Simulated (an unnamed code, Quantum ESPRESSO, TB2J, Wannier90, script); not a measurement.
# Mn3Pd: exchange couplings from Wannier functions, part 2 of 2

How far can couplings from a Wannier model of Mn3Pd be trusted?

Quantum ESPRESSO, Wannier90 and TB2J, beside the unnamed code; PBE, plane waves, collinear spins.

So far. Step 2 (Self-consistent run): The run ends ferrimagnetic, in the typed pattern.

In doubt: a PseudoDojo file used here is known to give poor structures and forces (step 7), which bears on pressures, cells, forces and phonons.

## 7. Couplings by TB2J, mesh 7×7×7

TB2J builds Green's functions from the two spin models and rotates the on-site exchange splitting of each magnetic atom.

Command:

```bash
$ OMP_NUM_THREADS=1 wann2J.py --posfile POSCAR --efermi 16.8044 --kmesh 7 7 7 --elements Mn --prefix_up w_up --prefix_down w_dn --emin -9.3 --nz 60 --rcut 8 --np 1 --output_path TB2J_results > tb2j.out
```

Numbers of over 12 decimals in the logs are rounded to 6 here.

The program printed:

```text
TB2J version 0.9.22
Copyright (C) 2018-2026  TB2J group.
This software is distributed with the 2-Clause BSD License, without any warranty. For more details, see the LICENSE file delivered with this software.
Reading atomic structure from file ./POSCAR.
Reading Wannier90 hamiltonian: spin up.
Reading Wannier90 hamiltonian: spin down.
Starting to calculate exchange.
Using CPU for calculation.
starting to prepare eigenvalues and eigenvectors for 343 k-points...
Finished preparing eigenvalues and eigenvectors.
starting to prepare eigenvalues and eigenvectors for 343 k-points...
Finished preparing eigenvalues and eigenvectors.
A gap is found at -8.964429, set emin to it.
Green's function Calculation started.
All calculation finished. The results are in TB2J_results directory.
```

Hardware: 1 MPI rank of Arm Neoverse V2, shared host.

exchange.out, its first lines:

```text
==========================================================================================
Information:
Exchange parameters generated by TB2J 0.9.22
 Input from collinear Wannier90 data.
 Tight binding data from ./.
 Prefix of wannier function files:w_up and w_dn.
Warning: Please check if the noise level of Wannier function Hamiltonian to make sure it is much smaller than the exchange values.

Wannier90 WS interpolation: global ndegen Wigner-Seitz weights (scheme 1).

==========================================================================================
Cell (Angstrom):
3.85645500  0.00000000  0.00000000
0.00000000  3.85645500  0.00000000
0.00000000  0.00000000  3.85645500

==========================================================================================
Atoms:
(Note: charge and magmoms only count the wannier functions.)
Atom number        x             y             z       w_charge  w_magmom
Mn1             1.92822750    0.00000000    1.92822750    6.9964    3.4003
Mn2             0.00000000    1.92822750    1.92822750    6.9964    3.4003
Mn3             1.92822750    1.92822750    0.00000000    6.8124   -3.9744
Pd1             0.00000000    0.00000000    0.00000000   10.2234    0.0421
Total                                                    31.0285    2.8683

==========================================================================================
Orbitals used in decomposition:
The name of the orbitals for the decomposition:
Mn1 : ['orb_1', 'orb_2', 'orb_3', 'orb_4', 'orb_5', 'orb_6', 'orb_7', 'orb_8', 'orb_9']
Mn2 : ['orb_1', 'orb_2', 'orb_3', 'orb_4', 'orb_5', 'orb_6', 'orb_7', 'orb_8', 'orb_9']
Mn3 : ['orb_1', 'orb_2', 'orb_3', 'orb_4', 'orb_5', 'orb_6', 'orb_7', 'orb_8', 'orb_9']

==========================================================================================
Exchange:
    i      j          R        J_iso(meV)          vector          distance(A)
----------------------------------------------------------------------------------------
   Mn2   Mn1   ( -1,   0,   0) -15.5404   (-1.928, -1.928,  0.000)  2.727
J_iso: -15.5404
Combined J tensor (meV) [J = Jiso*I + DMI_antisymmetric + Jani_symmetric]:
[[-15.54   0.     0.  ]
 [  0.   -15.54   0.  ]
 [  0.     0.   -15.54]]
----------------------------------------------------------------------------------------
   Mn2   Mn3   ( -1,   0,   0) -21.3101   (-1.928,  0.000, -1.928)  2.727
J_iso: -21.3101
Combined J tensor (meV) [J = Jiso*I + DMI_antisymmetric + Jani_symmetric]:
[[-21.31   0.     0.  ]
 [  0.   -21.31   0.  ]
 [  0.     0.   -21.31]]
----------------------------------------------------------------------------------------
   Mn2   Mn3   ( -1,   0,   1) -21.3030   (-1.928,  0.000,  1.928)  2.727
J_iso: -21.3030
Combined J tensor (meV) [J = Jiso*I + DMI_antisymmetric + Jani_symmetric]:
[[-21.303   0.      0.   ]
 [  0.    -21.303   0.   ]
 [  0.      0.    -21.303]]
----------------------------------------------------------------------------------------
   Mn2   Mn1   ( -1,   1,   0) -15.4903   (-1.928,  1.928,  0.000)  2.727
J_iso: -15.4903
```

## 8. The force theorem without a model

The same theorem can be summed over the plane-wave states with the whole exchange field, which needs no model and serves as the reference.

Input file input.yaml:

```yaml
crystal:
  lattice:
    - [3.856455, 0.0, 0.0]
    - [0.0, 3.856455, 0.0]
    - [0.0, 0.0, 3.856455]
  atoms:
    - { symbol: Mn, position: [0.5, 0.0, 0.5], spin: 3.5 }
    - { symbol: Mn, position: [0.0, 0.5, 0.5], spin: 3.5 }
    - { symbol: Mn, position: [0.5, 0.5, 0.0], spin: -3.5 }
    - { symbol: Pd, position: [0.0, 0.0, 0.0] }
magnetization:
  spin_polarized: true
kpoints:
  mp_grid: { grid: [6, 6, 6] }
scf:
  occupations: { method: fermi_dirac, width: 0.1 }
  max_iter: 120
hamiltonian:
  xc: pbe
output:
  eigenstates:
    nscf_kmesh: { grid: [7, 7, 7] }
    top_band: c94
    exchange_couplings: { magnetic: [{ species: Mn }], moments: rigid }
```

Command:

```bash
$ dft run input.yaml --threads 2 --pin off --max-ram 5120MiB --backend cpu --events-out ev --progress --plain --runs-dir out
```

The program printed:

```text
Engine: dft, aarch64-unknown-linux-gnu
Pseudopotentials: kind: paw
Pseudopotential: Mn, paw, valence charge 15, recommended cutoff 420 eV (normal), Mn.paw
Pseudopotential: Pd, paw, valence charge 18, recommended cutoff 420 eV (normal), Pd.paw
Functional definition: PBE
  parameter kappa = 0.804
  parameter beta = 0.066725
  exchange = pbe_x(kappa = kappa, mu = beta*pi^2/3)
[...]
k-point 0 ↑: bands = [... 28 lower, 16.0041, 16.3246, 16.3246, 16.4752, 17.8926, 17.9561, 18.2298, 18.2298, ... 9 higher]
  k-point 1 ↑: bands = [... 28 lower, 15.7665, 15.7665, 15.8837, 16.4755, 17.1490, 17.6581, 17.6581, 17.8817, ... 9 higher]
  k-point 2 ↑: bands = [... 28 lower, 15.2098, 15.3509, 15.3595, 15.7451, 16.4761, 17.1887, 17.1887, 17.7323, ... 9 higher]
  k-point 39 ↓: bands = [... 28 lower, 16.3183, 16.6866, 16.6921, 16.6921, 16.7741, 16.8680, 18.4538, 18.4538, ... 9 higher]
[key lines of the parts left out:]
SCF converged after 14 iterations
Magnetization: 2.8871 μB (32.9435 up, 30.0565 down)
Free energy (F): -18669.457095 eV
Fermi energy:    16.685578 eV
```

Wall time 33 s (2 threads); peak memory 0.6 GiB.

Both sets by shell (meV; means, or a range where the pairs of a shell differ clearly):

| pair | distance (Å) | pairs | TB2J | without a model |
| --- | --- | --- | --- | --- |
| Mn-Mn | 2.727 | 8 | -15.5 | -16.4 |
| Mn-Mn opposed | 2.727 | 16 | -21.3 | -21.9 |
| Mn-Mn | 3.856 | 18 | -7.27 to 9.09 | -3.45 to 11.0 |
| Mn-Mn | 4.723 | 16 | -1.25 | -0.732 |
| Mn-Mn opposed | 4.723 | 32 | -5.24 | -4.21 |
| Mn-Mn | 5.454 | 36 | -3.71 to 0.447 | -4.81 to 0.174 |
| Mn-Mn | 6.098 | 16 | 0.390 | 0.962 |
| Mn-Mn opposed | 6.098 | 32 | -0.411 to -0.176 | -0.246 to 0.0802 |

## 9. Results

| Quantity | Value |
| --- | --- |
| J of Mn-Mn opposed at 2.727 Å, TB2J (E = −Σ J e·e, ordered pairs) | -21.3 meV |
| J of Mn-Mn opposed at 2.727 Å, without a model | -21.9 meV |
| r.m.s. difference over the listed pairs | 15 % of the reference |

What this shows: For the strongest shell of the reference, Mn-Mn opposed at 2.727 Å, TB2J gives -21.3 meV and the sum without a model -21.9 meV; over all listed pairs the two differ by 15 % of the reference (r.m.s.). That is under the 25 % taken as the bar, though single shells miss by more. TB2J takes the on-site part of the exchange splitting and leaves out spin-dependent hoppings, so its couplings hang on the Wannier functions. The reference is free of that choice, but its convergence in the mesh wasn't tested. Potentials (norm-conserving and PAW), meshes and smearings (0.05 and 0.1 eV) differ too, and the largest site moments are 3.66 and 3.54 μB. Both rotate rigid moments at a frozen potential, which can miss size and sign. The typed state was kept; it was not shown to be the lowest, and a real sample may order otherwise.

[Logs and program files are shortened in this print: banners, set-up blocks, solver, clock and traceback lines can be left out without a mark of their own.]

[Logs are printed without paths, hosts, clocks, repeated set-up lines and the standing remarks that a program may print on its own settings, such as how far it seeks lower states.]

[Hosts, paths, dates, database ids (printed as entryN), source tags and the programs' standing remarks are cut or masked in the printed files.]

[Where a cell is said to come from a database of computed structures, the database is the Materials Project.]

[Lattice constants of own cells that a recipe calls measured were typed without a cited source.]

[This study's Quantum ESPRESSO runs used version 7.5.]
